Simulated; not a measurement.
## Where Si_C puts its levels in the gap of SiC (F-43m)

Charge states of Si_C in SiC (F-43m), set against the band edges. Model: a cell of 54 host atoms with 1 C taken out and 1 Si put in.

Program: an electronic-structure code. Level of theory: place-levels on r2SCAN runs: charge-transition levels and formation energies with image-charge correction and potential alignment at the atomic sites; PAW set soft_1. Results are calculated unless marked as measured.

The experiments to compare with:

For SiC, cubic 3C zincblende (literature value), “Insight into the structural, elastic and electronic properties of a new orthorhombic 6O-SiC polytype” (2020, pmc:7200658) quotes earlier work: band gap (indirect gap) 2.4 eV [literature value; measurement temperature and method not stated].

### Step 1. Starting point

The cell holds 54 atoms: 28 Si and 26 C. Its edges and angles: a = 9.242 Å, b = 9.242 Å, c = 9.242 Å, α = 60.0°, β = 60.0°, γ = 60.0°. It derives from SiC (space group F-43m). Nearest the centre at fractional (0.417, 0.417, 0.417): Si28 at 0.00 Å, Si29 at 1.89 Å, Si33 at 1.89 Å, Si45 at 1.89 Å, Si27 at 1.89 Å, C46 at 3.08 Å, C34 at 3.08 Å, C16 at 3.08 Å.

Screening for the image-charge correction: ε∞ = 7.06, ε0 = 10.43, computed on the host (DFPT, PBEsol, on the r2SCAN cell), and a cell off the functional's own equilibrium shifts the ionic part.

The cell's shortest repeat is 9.2 Å.

### Step 2. Charge states

Levels follow from differences of total energies between charge states, each relaxed by itself.

Random displacements of about 0.05 Å break the site symmetry at the start, so that the relaxation can reach a distorted minimum if there is one. Forces are taken on a 2×2×2 shifted mesh. The cell holds 2 electrons more than the neutral one, with a uniform background that keeps it neutral on the whole.

The sampling was tested on the host first: at the k-points planned (1x1x1 shifted 0.25 0.25 0.25) its energy lies 0.119 eV an atom from the dense-mesh value, so the final energies take a denser sampling.

One of the inputs; charge, spin and start change from state to state.

File qm2.relax/input.yaml:

```yaml
crystal:
  lattice:
    - [0.0, 6.53488873, 6.53488873]
    - [6.53488873, 0.0, 6.53488873]
    - [6.53488873, 6.53488873, 0.0]
  atoms:
    - { symbol: Si, position: [0.0, 0.0, 0.0] }
    - { symbol: C, position: [0.08333333, 0.08333333, 0.08333333] }
[... 7 atom lines left out ...]
    - { symbol: C, position: [0.08333333, 0.41666667, 0.41666667] }
[... 1 atom line left out ...]
    - { symbol: C, position: [0.08333333, 0.41666667, 0.75] }
[... 3 atom lines left out ...]
    - { symbol: C, position: [0.08333333, 0.75, 0.41666667] }
[... 5 atom lines left out ...]
    - { symbol: C, position: [0.41666667, 0.08333333, 0.41666667] }
[... 1 atom line left out ...]
    - { symbol: C, position: [0.41666667, 0.08333333, 0.75] }
[... 1 atom line left out ...]
    - { symbol: C, position: [0.41666667, 0.41666667, 0.08333333] }
    - { symbol: Si, position: [0.33333333, 0.33333333, 0.33333333] }
    - { symbol: Si, position: [0.41666667, 0.41666667, 0.41666667] }
    - { symbol: Si, position: [0.33333333, 0.33333333, 0.66666667] }
    - { symbol: C, position: [0.41666667, 0.41666667, 0.75] }
[... 1 atom line left out ...]
    - { symbol: C, position: [0.41666667, 0.75, 0.08333333] }
    - { symbol: Si, position: [0.33333333, 0.66666667, 0.33333333] }
    - { symbol: C, position: [0.41666667, 0.75, 0.41666667] }
    - { symbol: Si, position: [0.33333333, 0.66666667, 0.66666667] }
[... 4 atom lines left out ...]
    - { symbol: C, position: [0.75, 0.08333333, 0.41666667] }
[... 3 atom lines left out ...]
    - { symbol: C, position: [0.75, 0.41666667, 0.08333333] }
    - { symbol: Si, position: [0.66666667, 0.33333333, 0.33333333] }
    - { symbol: C, position: [0.75, 0.41666667, 0.41666667] }
    - { symbol: Si, position: [0.66666667, 0.33333333, 0.66666667] }
[... 3 atom lines left out ...]
    - { symbol: Si, position: [0.66666667, 0.66666667, 0.33333333] }
[... 2 atom lines left out ...]
    - { symbol: C, position: [0.75, 0.75, 0.75] }
  host:
    repeats: [3, 3, 3]
    atoms:
      - { symbol: Si, position: [0.0, 0.0, 0.0] }
      - { symbol: C, position: [0.25, 0.25, 0.25] }
total_charge: -2
basis:
  ecutwfc: 500
  xc_grid: 2
hamiltonian:
  xc: r2scan
  pseudopotentials: { kind: paw, paw: { folder: soft_1 } }
kpoints:
  mp_grid: { grid: [2, 2, 2], shift: [0.5, 0.5, 0.5] }
scf:
  occupations: { method: fixed }
  max_iter: 100
output:
  forces: true
  charged_corrections:
    epsilon: 7.06
    static_epsilon: 10.43
    defect_position: [0.416667, 0.416667, 0.416667]
relax:
  f_tol: 0.02
  max_steps: 80
  random_displacement: { amplitude: 0.05, seed: 5663 }
checkpoint:
  write: "../qm2.relax.run"
  compress: false
  write_wavefunctions: true
  write_every: 100000
```

Command:

```sh
$ dft run input.yaml --threads 4 --pin off --max-ram 7536MiB --backend cpu --events-out ev --progress --plain --runs-dir out
```

The run of this state that the levels use, under r2SCAN:

File qm2.point/input.yaml:

```yaml
crystal:
  checkpoint: "../qm2.relax.run"
  host: checkpoint
total_charge: -2
basis:
  ecutwfc: 500
  xc_grid: 2
hamiltonian:
  xc: r2scan
  pseudopotentials: { kind: paw, paw: { folder: soft_1 } }
kpoints:
  mp_grid: { grid: [2, 2, 2], shift: [0.5, 0.5, 0.5] }
scf:
  occupations: { method: fixed }
  max_iter: 100
output:
  forces: true
  eigenvalues: true
  charged_corrections:
    epsilon: 7.06
    static_epsilon: 10.43
    defect_position: [0.416667, 0.416667, 0.416667]
  eigenstates: { localisation: true }
  populations: true
  band_densities: [{ bands: [v1, v1] }, { bands: [c1, c1] }]
  write_density: true
  write_potential: true
  volumetric_format: npy
  elf: true
checkpoint:
  read: "../qm2.relax.run"
  write: "../qm2.point.run"
  compress: false
  write_wavefunctions: false
  write_every: 100000
```

Relaxations under r2SCAN at a 2×2×2 shifted mesh; times on 4 threads of Arm Neoverse V1, shared host:

| charge | moment (μB) | occupations | outcome | steps | largest displacement against the far atoms (Å) | time |
| --- | --- | --- | --- | --- | --- | --- |
| −2 | 0 | fixed | converged | 7 | 0.26 | 2.8 min |
| −1 | 1 | fixed | converged | 6 | 0.25 | 6.4 min |
| 0 | 0 | fixed | converged | 5 | 0.24 | 2.1 min |
| +1 | 1 | fixed | converged | 6 | 0.27 | 7.2 min |
| +2 | 0 | fixed | converged | 11 | 0.30 | 4.3 min |
| −2 | 2 | fixed | converged | 8 | 0.28 | 8 min |
| +2 | 2 | fixed | converged | 6 | 0.30 | 6.4 min |

Single points under r2SCAN at a 2×2×2 shifted mesh; times on 4 threads of Arm Neoverse V1, shared host:

| charge | moment (μB) | occupations | outcome | time |
| --- | --- | --- | --- | --- |
| −2 | 0 | fixed | converged | 25 s |
| −1 | 1 | fixed | converged | 71 s |
| 0 | 0 | fixed | converged | 24 s |
| +1 | 1 | fixed | converged | 50 s |
| +2 | 0 | fixed | converged | 22 s |
| −2 | 2 | fixed | converged | 58 s |
| +2 | 2 | fixed | converged | 51 s |

Distances (Å) from Si28 to the nearest atoms after relaxation with r2SCAN:

| charge | moment (μB) | 1. | 2. | 3. | 4. | 5. | 6. |
| --- | --- | --- | --- | --- | --- | --- | --- |
| −2 | 0 | Si 2.13 | Si 2.13 | Si 2.13 | Si 2.14 | C 3.12 | C 3.12 |
| −2 | 2 | Si 2.13 | Si 2.13 | Si 2.13 | Si 2.14 | C 3.11 | C 3.12 |
| −1 | 1 | Si 2.13 | Si 2.13 | Si 2.13 | Si 2.13 | C 3.13 | C 3.13 |
| 0 | 0 | Si 2.12 | Si 2.12 | Si 2.12 | Si 2.12 | C 3.13 | C 3.13 |
| +1 | 1 | Si 2.13 | Si 2.15 | Si 2.16 | Si 2.17 | C 3.11 | C 3.11 |
| +2 | 0 | Si 2.13 | Si 2.18 | Si 2.18 | Si 2.22 | C 3.09 | C 3.09 |
| +2 | 2 | Si 2.18 | Si 2.18 | Si 2.18 | Si 2.19 | C 3.12 | C 3.12 |

### Step 3. Levels against the band edges, r2SCAN

A charged cell interacts with its images and the background, and its potential has another zero than the host's. place-levels removes the first by a point-charge model, screened by the static dielectric constant since the ions have relaxed around the charge, and the second by comparing potentials at atoms far from the defect.

The host is a run of the defect-free crystal in the same cutoffs, grids and k-points, so that basis and sampling errors cancel in part in the differences. The host is run in a cell of 2 atoms on a matching mesh. Its band edges are searched through the zone by a band path, so the gap is smaller than, or equal to, that on the mesh. Chemical potentials are energies per atom of C (diamond) and Si (diamond), run with the same functional and cutoff. Carbon is taken as diamond, which semilocal functionals can put about 0.1 eV an atom over graphite.

File levels.point.yaml:

```yaml
host:
  run: host.point.run
states: [qm2.point.run, qm1_M1.point.run, q0.point.run, qp1_M1.point.run, qp2.point.run, qm2_M2.point.run, qp2_M2.point.run]
geometry_from:
  qm2.point.run: qm2.relax.run
  qm1_M1.point.run: qm1_M1.relax.run
  q0.point.run: q0.relax.run
  qp1_M1.point.run: qp1_M1.relax.run
  qp2.point.run: qp2.relax.run
  qm2_M2.point.run: qm2_M2.relax.run
  qp2_M2.point.run: qp2_M2.relax.run
  host.point.run: host.relax.run
chemical_potentials:
  C:
    energy: -251.553391
    dataset: "<sha256 of the dataset>"
  Si:
    energy: -639.06578
    dataset: <sha256 of the dataset>
epsilon: 7.06
static_epsilon: 10.43
vertical:
  - { from: qm2.point.run, to: qm2.point_neutral.run }
  - { from: qm1_M1.point.run, to: qm1_M1.point_neutral.run }
  - { from: qp1_M1.point.run, to: qp1_M1.point_neutral.run }
  - { from: qp2.point.run, to: qp2.point_neutral.run }
  - { from: qm2_M2.point.run, to: qm2_M2.point_neutral.run }
  - { from: qp2_M2.point.run, to: qp2_M2.point_neutral.run }
```

Command:

```sh
$ dft place-levels levels.point.yaml -- --threads 4 --pin off --max-ram 7536MiB
```

Numbers of over 12 decimals in the logs are rounded to 6 here.

What it wrote:

```text
[... repeated set-up lines and file paths are left out, and long positions are rounded to six places ...]
(+2/+1) 0.077 eV beneath the valence edge (-0.200 eV without the band-filling correction), in the valence band
(+1/0) 0.316 eV above the valence edge, 1.394 eV under the conduction edge
(0/-1) 1.768 eV above the valence edge (+2.399 eV without the band-filling correction), in the conduction band; not on the lower envelope
(-1/-2) 1.750 eV above the valence edge (+2.768 eV without the band-filling correction), in the conduction band; not on the lower envelope
(0/-2) 1.759 eV above the valence edge (+2.583 eV without the band-filling correction), in the conduction band: charges between them are lowest nowhere
formation energy of charge +2: +4.674 eV with the Fermi level at the valence edge
formation energy of charge +1: +4.597 eV with the Fermi level at the valence edge
formation energy of charge 0: +4.913 eV with the Fermi level at the valence edge
formation energy of charge -1: +6.681 eV with the Fermi level at the valence edge
formation energy of charge -2: +8.431 eV with the Fermi level at the valence edge
vertical -2 to 0: no energy, since no alignment is typed
  the change from vertical[0].from (qm2.point.run) to vertical[0].to (qm2.point_neutral.run): by its potential at epsilon 7.06 it stands at 0.233 0.234 0.234, with an rms radius of about 5.2 Å (3.0 3.0 3.0 Å across the planes of the cell's vectors); [...]
vertical -1 to 0: no energy, since no alignment is typed
  the change from vertical[1].from (qm1_M1.point.run) to vertical[1].to (qm1_M1.point_neutral.run): by its potential at epsilon 7.06 it stands at 0.236 0.235 0.236, with an rms radius of about 5.2 Å (3.0 3.0 3.0 Å across the planes of the cell's vectors); [...]
vertical +1 to 0: no energy, since no alignment is typed
  the change from vertical[2].from (qp1_M1.point.run) to vertical[2].to (qp1_M1.point_neutral.run): by its potential at epsilon 7.06 it stands at 0.418 0.407 0.400, with an rms radius of about 2.5 Å (1.6 1.5 1.2 Å across the planes of the cell's vectors); [...]
vertical +2 to 0: no energy, since no alignment is typed
  the change from vertical[3].from (qp2.point.run) to vertical[3].to (qp2.point_neutral.run): by its potential at epsilon 7.06 it stands at 0.400 0.400 0.418, with an rms radius of about 2.7 Å (1.4 1.4 1.8 Å across the planes of the cell's vectors); [...]
vertical -2 to 0: no energy, since no alignment is typed
  the change from vertical[4].from (qm2_M2.point.run) to vertical[4].to (qm2_M2.point_neutral.run): by its potential at epsilon 7.06 it stands at 0.214 0.250 0.222, with an rms radius of about 4.5 Å (2.6 2.5 2.6 Å across the planes of the cell's vectors); [...]
vertical +2 to 0: no energy, since no alignment is typed
  the change from vertical[5].from (qp2_M2.point.run) to vertical[5].to (qp2_M2.point_neutral.run): by its potential at epsilon 7.06 it stands at 0.397 0.396 0.397, with an rms radius of about 2.1 Å (1.2 1.2 1.2 Å across the planes of the cell's vectors); [...]
  edges by r2scan, gap 1.710 eV; the host is sampled to repeats of 18.48 Å
  the defect's cells are sampled to repeats of 18.48 Å, like sampling
  charge +2: -24467.3881 eV with its correction of +1.035 eV, at epsilon 10.43, aligned at sites: +0.0334 eV, mean over 19 atomic sites at or beyond 4.62 Å from the defect at [0.4167, 0.4167, 0.4167], with +0.000000 for the charge's moments and without [...]
  charge +1: -24458.2102 eV with its correction of +0.338 eV, at epsilon 10.43, aligned at sites: +0.0959 eV, mean over 19 atomic sites at or beyond 4.62 Å from the defect at [0.4167, 0.4167, 0.4167], with +0.000000 for the charge's moments and without [...]
  charge 0: +0.000 eV for its dipole among its images, +0.000 omitted
  charge -1: -24436.7405 eV with its correction of +0.023 eV, at epsilon 10.43, aligned at sites: +0.2189 eV, mean over 19 atomic sites at or beyond 4.62 Å from the defect at [0.4167, 0.4167, 0.4167], with +0.000000 for the charge's moments and without [...]
  charge -2: -24424.5947 eV with its correction of +0.400 eV, at epsilon 10.43, aligned at sites: +0.2846 eV, mean over 19 atomic sites at or beyond 4.62 Å from the defect at [0.4167, 0.4167, 0.4167], with +0.000000 for the charge's moments and without [...]
  charge +2: states[4] (qp2.point.run) stands 0.020 eV higher, with a moment of 0.00 μB against 2.00
  charge -2: states[5] (qm2_M2.point.run) stands 0.809 eV higher, with a moment of 2.00 μB against 0.00
  of states[6] (qp2_M2.point.run): it parts from the run that its charge is read beside by 2 carriers, of which the mean alone is read, by its potential at epsilon 7.06, taken for that of held ions (one typed too small widens it): that is narrow, but one of [...]
  of states[3] (qp1_M1.point.run): it parts from the run at its places by a charge that spreads by about 1.6 Å along one vector (1.3 Å or more is wide), by its potential at epsilon 7.06, taken for that of held ions (one typed too small widens it), where the [...]
  of states[2] (q0.point.run): its alignment with the host at atomic sites is doubtful: the mean over the far sites moves by +0.1538 eV from their farther parts to their nearer, more than 0.05 eV. [...]
  of states[1] (qm1_M1.point.run): it parts from the run at its places by a charge that spreads by about 3 Å along one vector (1.3 Å or more is wide), by its potential at epsilon 7.06, taken for that of held ions (one typed too small widens it), where the [...]
  of states[0] (qm2.point.run): it parts from the run at its places by a charge that spreads by about 3 Å along one vector (1.3 Å or more is wide), by its potential at epsilon 7.06, taken for that of held ions (one typed too small widens it), where the cell [...]
  of states[4] (qp2.point.run): it parts from the run at its places by a charge that spreads by about 1.8 Å along one vector (1.3 Å or more is wide), by its potential at epsilon 7.06, taken for that of held ions (one typed too small widens it), where the cell [...]
  of states[5] (qm2_M2.point.run): it parts from the run at its places by a charge that spreads by about 2.6 Å along one vector (1.3 Å or more is wide), by its potential at epsilon 7.06, taken for that of held ions (one typed too small widens it), where the [...]
  of vertical[0].from (qm2.point.run): it parts from the run at its places by a charge that spreads by about 3 Å along one vector (1.3 Å or more is wide), by its potential at epsilon 7.06, taken for that of held ions (one typed too small widens it), where the [...]
  of vertical[1].from (qm1_M1.point.run): stability_check_not_made; [...]
  of vertical[2].from (qp1_M1.point.run): band_overlap_at_count; stability_check_not_made; of the run under geometry_from: band_overlap_at_count; [...]
  of vertical[3].from (qp2.point.run): band_overlap_at_count; of the run under geometry_from: band_overlap_at_count; [...]
  of vertical[4].from (qm2_M2.point.run): its moments are held at its close (magnetization.spin_locking), by a field of 0.480 eV a Bohr magneton, and its energy and levels are of the state that this holds: a run that lets them go can end lower; [...]
  of vertical[5].from (qp2_M2.point.run): stability_check_not_made; [...]
```

It took 0.88 s on 4 threads of Arm Neoverse V1, shared host.

Under r2SCAN the gap is 1.71 eV, (+2/+1) -0.08 (outside the gap) (with band filling), (+1/0) 0.32, (0/−1) 1.77 (outside the gap) (with band filling), (−1/−2) 1.75 (outside the gap) (with band filling) eV.

Levels between the charges placed, in eV above the valence top:

|  | gap (eV) | (+2/+1) | (+1/0) | (0/−1) | (−1/−2) |
| --- | --- | --- | --- | --- | --- |
| r2SCAN | 1.71 | -0.08 | 0.32 | 1.77 | 1.75 |

Corrections by state:

| charge | moment (μB) | image terms and alignment (eV) | band filling (eV) | ε used | over the lowest of its charge, as the program ranks them, band filling apart (eV) |
| --- | --- | --- | --- | --- | --- |
| +2 | 2.0 | 1.035 | -0.123 | 10.43 | 0.000 |
| +1 | 1.0 | 0.338 | - | 10.43 | 0.000 |
| 0 | 0.0 | 0.000 | - | - | 0.000 |
| −1 | 1.0 | 0.023 | -0.631 | 10.43 | 0.000 |
| −2 | 0.0 | 0.400 | -1.649 | 10.43 | 0.000 |
| +2 | 0.0 | 1.011 | - | 10.43 | 0.020 |
| −2 | 2.0 | 0.385 | - | 10.43 | 0.809 |

The charged structures listed were also run neutral, and place-levels reads from each pair, by the potential or the spins, how wide the charge is by which they differ; that can be the carrier of either run.

| charge | rms radius (Å) | spread where it is widest against the cell (Å) | wide from (Å) | reading |
| --- | --- | --- | --- | --- |
| +2 | 2.1 | 1.23 | 1.31 | narrow |
| +1 | 2.5 | 1.63 | 1.31 | wide |
| −1 | 5.2 | 3.00 | 1.31 | wide |
| −2 | 5.2 | 3.01 | 1.31 | wide |

The neutral runs of these pairs need not share the spin of the lowest neutral state, and very wide values only mean spread over the cell.

From the program's caveats on the states, each cut to its opening words:

- charge +2 (2 μB): it parts from the run that its charge is read beside by 2 carriers, of which the mean alone is read, by its potential at epsilon 7.06, taken for that of held [...]
- charge +2 (2 μB): a band-filling correction moves a carrier to the host's band edge, which changes its energy by -0.123 eV
- charge +2 (2 μB): its alignment with the host at atomic sites is doubtful: the mean over the far sites moves by -0.1184 eV from their farther parts to their nearer, more than [...]
- charge +2 (2 μB), +1 (1 μB), −1 (1 μB), −2 (2 μB): flagged: stability check not made
- charge +1 (1 μB): it parts from the run at its places by a charge that spreads by about 1.6 Å along one vector (1.3 Å or more is wide), by its potential at epsilon 7.06, taken [...]
- charge +1 (1 μB), +2, −2 (2 μB): filled levels lie above empty ones at the fixed electron count
- charge 0: its alignment with the host at atomic sites is doubtful: the mean over the far sites moves by +0.1538 eV from their farther parts to their nearer, more than [...]
- charge −1 (1 μB), −2: it parts from the run at its places by a charge that spreads by about 3 Å along one vector (1.3 Å or more is wide), by its potential at epsilon 7.06, taken for [...]
- charge −1 (1 μB): a band-filling correction moves a carrier to the host's band edge, which changes its energy by -0.631 eV
- charge −1 (1 μB): its alignment with the host at atomic sites is doubtful: the mean over the far sites moves by +0.1261 eV from their farther parts to their nearer, more than [...]
- charge −2: a band-filling correction moves a carrier to the host's band edge, which changes its energy by -1.649 eV
- charge −2: its alignment with the host at atomic sites is doubtful: the mean over the far sites moves by +0.0983 eV from their farther parts to their nearer, more than [...]
- charge +2: it parts from the run at its places by a charge that spreads by about 1.8 Å along one vector (1.3 Å or more is wide), by its potential at epsilon 7.06, taken [...]
- charge +2: its alignment with the host at atomic sites is doubtful: the mean over the far sites moves by -0.0917 eV from their farther parts to their nearer, more than [...]

The host's formation energy from the elements is -0.356 eV per atom; it sets how far the chemical potentials can move.

Limit set by the element alone; other compounds of these elements are not counted. Chemical potentials from the elements' reference states: C 0.00 eV, Si -0.71 eV. Formation energy by charge state (C-rich; gap 1.71 eV):

| charge | at valence top (eV) | at conduction bottom (eV) | correction included (eV) |
| --- | --- | --- | --- |
| +2 | 5.39 | 8.81 | 0.91 |
| +1 | 5.31 | 7.02 | 0.34 |
| 0 | 5.62 | 5.62 | 0.00 |
| −1 | 7.39 | 5.68 | -0.61 |
| −2 | 9.14 | 5.72 | -1.25 |

(Fermi level (eV), lowest formation energy (eV)): (0.00, 5.31), (0.16, 5.46), (0.31, 5.62), (0.47, 5.62), (0.62, 5.62), (0.78, 5.62), (0.93, 5.62), (1.09, 5.62), (1.24, 5.62), (1.40, 5.62), (1.55, 5.62), (1.71, 5.62)

(Part 1 of 2 ends here.)

[Logs are printed without paths, hosts, clocks, repeated set-up lines and the standing remarks that a program may print on its own settings, such as how far it seeks lower states.]

[Hosts, paths, dates, database ids (printed as entryN), source tags and the programs' standing remarks are cut or masked in the printed files.]

[Where a table of states has a column of steps, it counts the stored structures, which are thinned; the runs took as many ionic steps or more.]

[A defect's name tells the site on which it was built; relaxed atoms can leave that site.]

[For some hosts the program warned that the k-mesh of the response run may be too coarse for force constants and the static dielectric constant; such warnings are not shown here.]
